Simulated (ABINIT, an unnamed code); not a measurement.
# Hf (Hafnium): phonons and their coupling to the electrons, part 5 of 6

How strong is the electron-phonon coupling in Hf (Hafnium)?

ABINIT 10.8.3; DFT PBE, scalar-relativistic, plane waves, PseudoDojo norm-conserving pseudopotentials.

So far, electron-phonon coupling constant: step 10 (coupling on the Fermi surface) 0.49. Also logarithmic mean frequency weighted by the coupling (K): step 10 135. The relaxed cell has a = 3.205, c = 5.074 Å (conventional setting).

## 11. Electron-phonon sums

The same sum with Gaussians of 0.14 eV shows how far λ hangs on the way of summing.

eph.abi reads:

```
# electron-phonon driver
optdriver 7
eph_task 1
getwfk_filepath "nscfo_WFK"
getddb_filepath "all_DDB"
getdvdb_filepath "all_DVDB"
ddb_ngqpt 4 4 2
eph_intmeth 1
eph_fsmear 0.005
eph_fsewin 0.15
symdynmat 0
dipdip 0
dipquad 0
quadquad 0
ph_ngqpt 12 12 12
ph_nqshift 1
ph_qshift 0.0 0.0 0.0
ph_intmeth 1
ph_smear 3.0 meV
ph_ndivsm 8
ph_nqpath 8
ph_qpath 
    0.0 0.0 0.0
    0.5 0.0 0.0
    0.33333333 0.33333333 0.0
    0.0 0.0 0.0
    0.0 0.0 0.5
    0.5 0.0 0.5
    0.33333333 0.33333333 0.5
    0.0 0.0 0.5
prtphdos 0

# basis, mesh and filling
ecut 25.0
ngkpt 24 24 12
nshiftk 1
shiftk 0.0 0.0 0.0
istwfk *1
occopt 7
tsmear 0.01
nband 19
nstep 100
diemac 1000000.0
prtebands 0
prtgsr 0

# cell and atoms
acell 6.055819607 6.055819607 9.587652379
rprim 
    1.0 0.0 0.0
    -0.5 0.8660254038 0.0
    0.0 0.0 1.0
ntypat 1
znucl 72
natom 2
typat 1 1
xred 
    1/3 2/3 0.25
    2/3 1/3 0.75
pp_dirpath "./pseudo"
pseudos "Hf.upf"
```

Command:

```bash
$ OMP_NUM_THREADS=1 mpirun -n 16 abinit eph.abi > eph.log
```

eph.abo, the main output file:

```text
[banners, grids, parts of the stress and lines that vanish by symmetry left out]
- input  file    -> eph.abi
- output file    -> eph.abo
- root for input  files -> ephi
- root for output files -> epho

 Symmetries : space group P6_3/m m c (#194); Bravais hP (primitive hexag.)
================================================================================
 Values of the parameters that define the memory need of the present run
     intxc =       0    ionmov =       0      iscf =       7    lmnmax =       8
     lnmax =       8     mgfft =      45  mpssoang =       4    mqgrid =    3001
     natom =       2  nloc_mem =       1    nspden =       1   nspinor =       1
    nsppol =       1      nsym =      24    n1xccc =    2501    ntypat =       1
    occopt =       7   xclevel =       2
-    mband =          19        mffmem =           1         mkmem =          27
       mpw =        1846          nfft =       40500          nkpt =         427
================================================================================
================================================================================

--------------------------------------------------------------------------------
------------- Echo of variables that govern the present computation ------------
--------------------------------------------------------------------------------
-
- outvars: echo of selected default values
-   iomode0 =  0 , fftalg0 =312 , wfoptalg0 =  0
-
- outvars: echo of global parameters not present in the input file
-  max_nthreads =    1
-
 -outvars: echo values of preprocessed input variables --------
            acell      6.0558196070E+00  6.0558196070E+00  9.5876523790E+00 Bohr
              amu      1.78490000E+02
        ddb_ngqpt        4    4    2
           dipdip           0
          dipquad           0
             ecut      2.50000000E+01 Hartree
       eph_fsewin      1.50000000E-01 Hartree
       eph_fsmear      5.00000000E-03 Hartree
      eph_intmeth           1
-          fftalg         312
           istwfk        1    0    0    0    0    0    0    0    0    0
                         0    0    1    0    0    0    0    0    0    0
                         0    0    0    0    0    0    0    0    0    0
                         0    0    0    0    0    0    0    0    0    0
                         0    0    0    0    0    0    0    0    0    0
                       outvar_i_n : Printing only first  50 k-points.
              ixc     -101130
              kpt      0.00000000E+00  0.00000000E+00  0.00000000E+00
                       4.16666667E-02  0.00000000E+00  0.00000000E+00
                       8.33333333E-02  0.00000000E+00  0.00000000E+00
                       1.25000000E-01  0.00000000E+00  0.00000000E+00
                       [...]
                       outvar_i_n : Printing only first  50 k-points.
         kptrlatt       24    0    0      0   24    0      0    0   12
          kptrlen      1.15051829E+02
P           mkmem          27
            natom           2
            nband          19
            ngfft          30      30      45
             nkpt         427
            nstep         100
             nsym          24
           ntypat           1
              occ      2.000000  2.000000  2.000000  2.000000  2.000000  2.000000
                       2.000000  2.000000  2.000000  2.000000  2.000000  2.000000
                       0.000000  0.000000  0.000000  0.000000  0.000000  0.000000
                       0.000000
                       [...]
                       prtocc : prtvol=0, do not print more k-points.
           occopt           7
        optdriver           7
       ph_intmeth        1
        ph_ndivsm           8
         ph_ngqpt       12   12   12
        ph_nqpath           8
         ph_smear      1.10247967E-04 Hartree
        prtebands           0
           prtgsr           0
         prtphdos           0
         quadquad           0
            rprim      1.0000000000E+00  0.0000000000E+00  0.0000000000E+00
                      -5.0000000000E-01  8.6602540380E-01  0.0000000000E+00
                       0.0000000000E+00  0.0000000000E+00  1.0000000000E+00
          spgroup         194
        symdynmat        0
           symrel      1  0  0   0  1  0   0  0  1      -1  0  0   0 -1  0   0  0 -1
                       0  1  0   1  0  0   0  0  1       0 -1  0  -1  0  0   0  0 -1
                       1  1  0  -1  0  0   0  0  1      -1 -1  0   1  0  0   0  0 -1
                      -1  0  0   1  1  0   0  0  1       1  0  0  -1 -1  0   0  0 -1
                       [...]
            tnons      0.0000000  0.0000000  0.0000000     0.0000000  0.0000000  0.0000000
                      -0.0000000  0.0000000  0.5000000     0.0000000  0.0000000  0.5000000
                       0.0000000  0.0000000  0.5000000     0.0000000  0.0000000  0.5000000
                       0.0000000  0.0000000  0.0000000     0.0000000  0.0000000  0.0000000
                       [...]
            typat      1  1
              wtk        0.00014    0.00087    0.00087    0.00087    0.00087    0.00087
                         0.00087    0.00087    0.00087    0.00087    0.00087    0.00087
                         0.00043    0.00087    0.00174    0.00174    0.00174    0.00174
                         0.00174    0.00174    0.00174    0.00174    0.00174    0.00174
                       [...]
                       outvars : Printing only first  50 k-points.
           xangst     -1.1640780189E-16  1.8501776699E+00  1.2683917854E+00
                       1.6023008636E+00  9.2508883494E-01  3.8051753562E+00
            xcart     -2.1997886449E-16  3.4963290803E+00  2.3969130947E+00
                       3.0279098035E+00  1.7481645402E+00  7.1907392843E+00
             xred      3.3333333333E-01  6.6666666667E-01  2.5000000000E-01
                       6.6666666667E-01  3.3333333333E-01  7.5000000000E-01
            znucl       72.00000

================================================================================

 chkinp: Checking input parameters for consistency.

================================================================================
== DATASET  1 ==================================================================
-   mpi_nproc: 16, omp_nthreads: 1 (-1 if OMP is not activated)

--- !DatasetInfo
iteration_state: {dtset: 1, }
dimensions: {natom: 2, nkpt: 427, mband: 19, nsppol: 1, nspinor: 1, nspden: 1, mpw: 1846, }
cutoff_energies: {ecut:  25.0, pawecutdg:  -1.0, }
electrons: {nelect:   2.40000000E+01, charge:   0.00000000E+00, occopt:   7.00000000E+00, tsmear:   1.00000000E-02, }
meta: {optdriver: 7, eph_task: 1, }
...

 mkfilename: getwfk from: nscfo_WFK

 mkfilename: getddb from: all_DDB

 mkfilename: getdvdb from: all_DVDB

- Reading GS states from WFK file: nscfo_WFK
- Reading DDB from file: all_DDB
- Reading DVDB from file: all_DVDB

  ==== Info on the Cryst% object ====
 Real(R)+Recip(G) space primitive vectors, cartesian coordinates (Bohr,Bohr^-1):
 R(1)=  6.0558196  0.0000000  0.0000000  G(1)=  0.1651304  0.0953381  0.0000000
 R(2)= -3.0279098  5.2444936  0.0000000  G(2)=  0.0000000  0.1906762  0.0000000
 R(3)=  0.0000000  0.0000000  9.5876524  G(3)=  0.0000000  0.0000000  0.1043008
 Unit cell volume ucvol=  3.0450103E+02 bohr^3
 Angles (23,13,12)=  9.00000000E+01  9.00000000E+01  1.20000000E+02 degrees
 Time-reversal symmetry is present
 Reduced atomic positions [iatom, xred, symbol]:
    1)    0.3333333  0.6666667  0.2500000  Hf
    2)    0.6666667  0.3333333  0.7500000  Hf

 DDB file with 8 blocks has been read.
- Cannot find dielectric tensor and Born effective charges in DDB file: all_DDB
 Values initialized with zeros.
- Cannot find quadrupole tensor in DDB file: all_DDB
 Values initialized with zeros.
       Homogeneous q point set in the B.Z.
 Grid q points  :       32
  1)   0.00000000E+00  0.00000000E+00  0.00000000E+00
  2)   2.50000000E-01  0.00000000E+00  0.00000000E+00
  3)   5.00000000E-01  0.00000000E+00  0.00000000E+00
  4)  -2.50000000E-01  0.00000000E+00  0.00000000E+00
  5)   0.00000000E+00  2.50000000E-01  0.00000000E+00
  6)   2.50000000E-01  2.50000000E-01  0.00000000E+00
  7)   5.00000000E-01  2.50000000E-01  0.00000000E+00
  8)  -2.50000000E-01  2.50000000E-01  0.00000000E+00
  9)   0.00000000E+00  5.00000000E-01  0.00000000E+00
 10)   2.50000000E-01  5.00000000E-01  0.00000000E+00
 11)   5.00000000E-01  5.00000000E-01  0.00000000E+00
 12)  -2.50000000E-01  5.00000000E-01  0.00000000E+00
 13)   0.00000000E+00 -2.50000000E-01  0.00000000E+00
 14)   2.50000000E-01 -2.50000000E-01  0.00000000E+00
[...]
26)   2.50000000E-01  5.00000000E-01  5.00000000E-01
 27)   5.00000000E-01  5.00000000E-01  5.00000000E-01
 28)  -2.50000000E-01  5.00000000E-01  5.00000000E-01
 29)   0.00000000E+00 -2.50000000E-01  5.00000000E-01
 30)   2.50000000E-01 -2.50000000E-01  5.00000000E-01
 31)   5.00000000E-01 -2.50000000E-01  5.00000000E-01
 32)  -2.50000000E-01 -2.50000000E-01  5.00000000E-01

 The interatomic forces have been obtained

--- Pseudopotential description ------------------------------------------------
- pspini: atom type   1  psp file is ./pseudo/Hf.upf

   1.05332604E+03                                ecore*ucvol(ha*bohr**3)
--------------------------------------------------------------------------------

 Linear tetrahedron method.
 Mesh step:  10.0 (meV) with npts: 7749
 From emin: -56.5 to emax:  21.0 (eV)
 Number of k-points in the IBZ: 427
 Fermi level:   1.05742085E+01 (eV)
 Total electron DOS at Fermi level in states/eV:   1.37433223E+00
 Total number of electrons at eF:   24.0

- Writing electron DOS to file: epho_EDOS

 ==== Fermi surface info ====
 FS integration done with gaussian method and broadening:  0.1 (meV)
 Total number of k-points in the full mesh: 6912
 For spin: 1
    Number of BZ k-points close to the Fermi surface: 6912 [100.0 %]
    Maximum number of bands crossing the Fermi level: 10
    min band: 9
    Max band: 18

 q-point =    0.000000E+00    0.000000E+00    0.000000E+00
 Mode number    Frequency (Ha)  Linewidth (Ha)  Lambda(q,n)
    1        0.000000E+00    0.000000E+00    0.000000E+00
    2        0.000000E+00    0.000000E+00    0.000000E+00
    3        0.000000E+00    0.000000E+00    0.000000E+00
    4        3.548299E-04    5.125488E-06    3.464994E-01
    5        3.548299E-04    5.125475E-06    3.464985E-01
    6        4.668559E-04    1.005907E-05    3.928256E-01

 q-point =    2.500000E-01    0.000000E+00    0.000000E+00
 Mode number    Frequency (Ha)  Linewidth (Ha)  Lambda(q,n)
    1        2.177027E-04    3.153717E-07    5.663735E-02
    2        2.400622E-04    6.034080E-07    8.911922E-02
    3        4.310073E-04    1.947440E-06    8.922829E-02
    4        4.809539E-04    4.429089E-07    1.629728E-02
    5        4.894855E-04    2.561947E-06    9.101189E-02
    6        5.414674E-04    1.598664E-06    4.641094E-02

 q-point =    5.000000E-01    0.000000E+00    0.000000E+00
 Mode number    Frequency (Ha)  Linewidth (Ha)  Lambda(q,n)
    1        2.907221E-04    1.661884E-06    1.673602E-01
    2        3.245332E-04    1.755589E-06    1.418771E-01
[...]
q-point =    2.500000E-01    2.500000E-01    0.000000E+00
 Mode number    Frequency (Ha)  Linewidth (Ha)  Lambda(q,n)
[...]
q-point =    0.000000E+00    0.000000E+00    5.000000E-01
 Mode number    Frequency (Ha)  Linewidth (Ha)  Lambda(q,n)
[...]
q-point =    2.500000E-01    0.000000E+00    5.000000E-01
 Mode number    Frequency (Ha)  Linewidth (Ha)  Lambda(q,n)
[...]
q-point =    5.000000E-01    0.000000E+00    5.000000E-01
 Mode number    Frequency (Ha)  Linewidth (Ha)  Lambda(q,n)
[...]
6        6.599033E-04    1.100646E-06    2.151269E-02

 q-point =    2.500000E-01    2.500000E-01    5.000000E-01
 Mode number    Frequency (Ha)  Linewidth (Ha)  Lambda(q,n)
    1        2.960496E-04    2.216285E-06    2.152308E-01
    2        2.960496E-04    2.216285E-06    2.152307E-01
    3        5.694969E-04    4.332007E-07    1.136879E-02
    4        5.694969E-04    4.332007E-07    1.136879E-02
    5        6.358837E-04    1.912751E-06    4.026344E-02
    6        6.358837E-04    1.912751E-06    4.026344E-02

 lambda=   0.4780

== END DATASET(S) ==============================================================
================================================================================

 -outvars: echo values of variables after computation
            acell      6.0558196070E+00  6.0558196070E+00  9.5876523790E+00 Bohr
           etotal      0.0000000000E+00
            fcart      0.0000000000E+00  0.0000000000E+00  0.0000000000E+00
           strten      0.0000000000E+00  0.0000000000E+00  0.0000000000E+00
================================================================================
```

Read from the output:

| Quantity | Value |
| --- | --- |
| electron-phonon coupling constant | 0.478 |
| logarithmic mean frequency weighted by the coupling | 126.9 K |

Couplings of single modes at the solved wavevectors; frequencies and widths converted from Hartree. Mode couplings, the first 40 of 45 rows:

| q (fractions) | mode | frequency (cm⁻¹) | lambda | linewidth (GHz) |
| --- | --- | --- | --- | --- |
| 0 0 0 | 4 | 77.9 | 0.3465 | 33.72 |
| 0 0 0 | 5 | 77.9 | 0.3465 | 33.72 |
| 0 0 0 | 6 | 102.5 | 0.3928 | 66.19 |
| 0.25 0 0 | 1 | 47.8 | 0.0566 | 2.08 |
| 0.25 0 0 | 2 | 52.7 | 0.0891 | 3.97 |
| 0.25 0 0 | 3 | 94.6 | 0.0892 | 12.81 |
| 0.25 0 0 | 4 | 105.6 | 0.0163 | 2.91 |
| 0.25 0 0 | 5 | 107.4 | 0.091 | 16.86 |
| 0.25 0 0 | 6 | 118.8 | 0.0464 | 10.52 |
| 0.5 0 0 | 1 | 63.8 | 0.1674 | 10.93 |
| 0.5 0 0 | 2 | 71.2 | 0.1419 | 11.55 |
| 0.5 0 0 | 3 | 117.7 | 0.0277 | 6.16 |
| 0.5 0 0 | 4 | 118.8 | 0.0646 | 14.64 |
| 0.5 0 0 | 5 | 122.6 | 0.0601 | 14.48 |
| 0.5 0 0 | 6 | 131.8 | 0.0556 | 15.5 |
| 0.25 0.25 0 | 1 | 77.3 | 0.1729 | 16.59 |
| 0.25 0.25 0 | 2 | 94.9 | 0.0753 | 10.89 |
| 0.25 0.25 0 | 3 | 102.2 | 0.2015 | 33.76 |
| 0.25 0.25 0 | 4 | 110.7 | 0.2016 | 39.67 |
| 0.25 0.25 0 | 5 | 120.1 | 0.1501 | 34.74 |
| 0.25 0.25 0 | 6 | 140.9 | 0.0406 | 12.93 |
| 0 0 0.5 | 1 | 55.2 | 0.0783 | 3.83 |
| 0 0 0.5 | 2 | 55.2 | 0.0783 | 3.83 |
| 0 0 0.5 | 3 | 55.2 | 0.0783 | 3.83 |
| 0 0 0.5 | 4 | 55.2 | 0.0783 | 3.83 |
| 0 0 0.5 | 5 | 105.9 | 0.1273 | 22.9 |
| 0 0 0.5 | 6 | 105.9 | 0.1273 | 22.9 |
| 0.25 0 0.5 | 1 | 79.5 | 0.0107 | 1.09 |
| 0.25 0 0.5 | 2 | 79.5 | 0.0107 | 1.09 |
| 0.25 0 0.5 | 3 | 83.7 | 0.0488 | 5.49 |
| 0.25 0 0.5 | 4 | 83.7 | 0.0488 | 5.49 |
| 0.25 0 0.5 | 5 | 127.6 | 0.0332 | 8.68 |
| 0.25 0 0.5 | 6 | 127.6 | 0.0332 | 8.68 |
| 0.5 0 0.5 | 1 | 96.4 | 0.0216 | 3.22 |
| 0.5 0 0.5 | 2 | 96.4 | 0.0216 | 3.22 |
| 0.5 0 0.5 | 3 | 98.1 | 0.0222 | 3.43 |
| 0.5 0 0.5 | 4 | 98.1 | 0.0222 | 3.43 |
| 0.5 0 0.5 | 5 | 144.8 | 0.0215 | 7.24 |
| 0.5 0 0.5 | 6 | 144.8 | 0.0215 | 7.24 |
| 0.25 0.25 0.5 | 1 | 65 | 0.2152 | 14.58 |

The run also writes an interpolated α²F; it is smeared by 3 meV, which distorts soft spectra, and is not used here.

λ sums to 0.48 on the q mesh, where the acoustic modes at Γ count as zero, against 0.49 by tetrahedra; the strongest single coupling, 0.39, is that of mode 6 at q = (0 0 0).

## 12. Electron-phonon sums

The same sum with Gaussians of 0.27 eV shows how far λ hangs on the way of summing.

Edit eph.abi of step 11 so:

```diff
@@ -8,3 +8,3 @@
 eph_intmeth 1
-eph_fsmear 0.005
+eph_fsmear 0.01
 eph_fsewin 0.15
```

eph.abo, the main output file:

```text
[banners, grids, parts of the stress and lines that vanish by symmetry left out]
- input  file    -> eph.abi
- output file    -> eph.abo
- root for input  files -> ephi
[...]
Symmetries : space group P6_3/m m c (#194); Bravais hP (primitive hexag.)
[...]
mpw =        1846          nfft =       40500          nkpt =         427
[...]
== DATASET  1 ==================================================================
[...]
cutoff_energies: {ecut:  25.0, pawecutdg:  -1.0, }
[...]
Total number of k-points in the full mesh: 6912
[...]
lambda=   0.7863
[...]
fcart      0.0000000000E+00  0.0000000000E+00  0.0000000000E+00
           strten      0.0000000000E+00  0.0000000000E+00  0.0000000000E+00
================================================================================

[key lines of the parts left out:]
Fermi level:   1.05742085E+01 (eV)
```

Numbers from this step:

```yaml
electron_phonon_coupling_constant: 0.7863
logarithmic_mean_frequency_weighted_by_the_coupling: 125.2 K
```

Couplings of single modes at the solved wavevectors; frequencies and widths converted from Hartree. Mode couplings, the first 40 of 45 rows:

| q (fractions) | mode | frequency (cm⁻¹) | lambda | linewidth (GHz) |
| --- | --- | --- | --- | --- |
| 0 0 0 | 4 | 77.9 | 0.2721 | 26.48 |
| 0 0 0 | 5 | 77.9 | 0.2721 | 26.48 |
| 0 0 0 | 6 | 102.5 | 0.3382 | 56.99 |
| 0.25 0 0 | 1 | 47.8 | 0.1873 | 6.86 |
| 0.25 0 0 | 2 | 52.7 | 0.1389 | 6.19 |
| 0.25 0 0 | 3 | 94.6 | 0.11 | 15.79 |
| 0.25 0 0 | 4 | 105.6 | 0.0392 | 7.01 |
| 0.25 0 0 | 5 | 107.4 | 0.211 | 39.08 |
| 0.25 0 0 | 6 | 118.8 | 0.0881 | 19.96 |
| 0.5 0 0 | 1 | 63.8 | 0.2873 | 18.77 |
| 0.5 0 0 | 2 | 71.2 | 0.2906 | 23.66 |
| 0.5 0 0 | 3 | 117.7 | 0.0801 | 17.8 |
| 0.5 0 0 | 4 | 118.8 | 0.073 | 16.53 |
| 0.5 0 0 | 5 | 122.6 | 0.1347 | 32.48 |
| 0.5 0 0 | 6 | 131.8 | 0.1009 | 28.14 |
| 0.25 0.25 0 | 1 | 77.3 | 0.2486 | 23.86 |
| 0.25 0.25 0 | 2 | 94.9 | 0.0986 | 14.26 |
| 0.25 0.25 0 | 3 | 102.2 | 0.2365 | 39.63 |
| 0.25 0.25 0 | 4 | 110.7 | 0.1838 | 36.17 |
| 0.25 0.25 0 | 5 | 120.1 | 0.149 | 34.48 |
| 0.25 0.25 0 | 6 | 140.9 | 0.0503 | 16.03 |
| 0 0 0.5 | 1 | 55.2 | 0.1353 | 6.61 |
| 0 0 0.5 | 2 | 55.2 | 0.1353 | 6.61 |
| 0 0 0.5 | 3 | 55.2 | 0.1353 | 6.61 |
| 0 0 0.5 | 4 | 55.2 | 0.1353 | 6.61 |
| 0 0 0.5 | 5 | 105.9 | 0.126 | 22.65 |
| 0 0 0.5 | 6 | 105.9 | 0.126 | 22.65 |
| 0.25 0 0.5 | 1 | 79.5 | 0.0509 | 5.17 |
| 0.25 0 0.5 | 2 | 79.5 | 0.0509 | 5.17 |
| 0.25 0 0.5 | 3 | 83.7 | 0.094 | 10.57 |
| 0.25 0 0.5 | 4 | 83.7 | 0.094 | 10.57 |
| 0.25 0 0.5 | 5 | 127.6 | 0.0779 | 20.34 |
| 0.25 0 0.5 | 6 | 127.6 | 0.0779 | 20.34 |
| 0.5 0 0.5 | 1 | 96.4 | 0.0857 | 12.78 |
| 0.5 0 0.5 | 2 | 96.4 | 0.0857 | 12.78 |
| 0.5 0 0.5 | 3 | 98.1 | 0.099 | 15.28 |
| 0.5 0 0.5 | 4 | 98.1 | 0.099 | 15.28 |
| 0.5 0 0.5 | 5 | 144.8 | 0.0852 | 28.67 |
| 0.5 0 0.5 | 6 | 144.8 | 0.0852 | 28.67 |
| 0.25 0.25 0.5 | 1 | 65 | 0.3671 | 24.87 |

The run also writes an interpolated α²F; it is smeared by 3 meV, which distorts soft spectra, and is not used here.

λ sums to 0.79 on the q mesh, where the acoustic modes at Γ count as zero, against 0.49 by tetrahedra; the strongest single coupling, 0.37, is that of mode 1 at q = (0.25 0.25 0.5).

## 13. The ways of summing compared

On a dense enough mesh, tetrahedra and narrow Gaussians give the same coupling.

λ by way of summing:

| Fermi-surface sums | lambda (q mesh) | ω_log (K) |
| --- | --- | --- |
| tetrahedra | 0.49 | 135.4 |
| Gaussian 0.005 Ha | 0.478 | 126.9 |
| Gaussian 0.01 Ha | 0.7863 | 125.2 |

An estimate of Tc was made after this but is left out: it hangs exponentially on λ, which these sums or this cell don't settle.

On the q mesh λ spans 0.48 to 0.79, so the value hangs on the way of summing and is not settled.

(Continued in part 6 of 6.)

[Host names and launcher messages were left out of these logs when they were recorded.]

[Logs are printed without paths, hosts, clocks, repeated set-up lines and the standing remarks that a program may print on its own settings, such as how far it seeks lower states.]

[Hosts, paths, dates, database ids (printed as entryN), source tags and the programs' standing remarks are cut or masked in the printed files.]
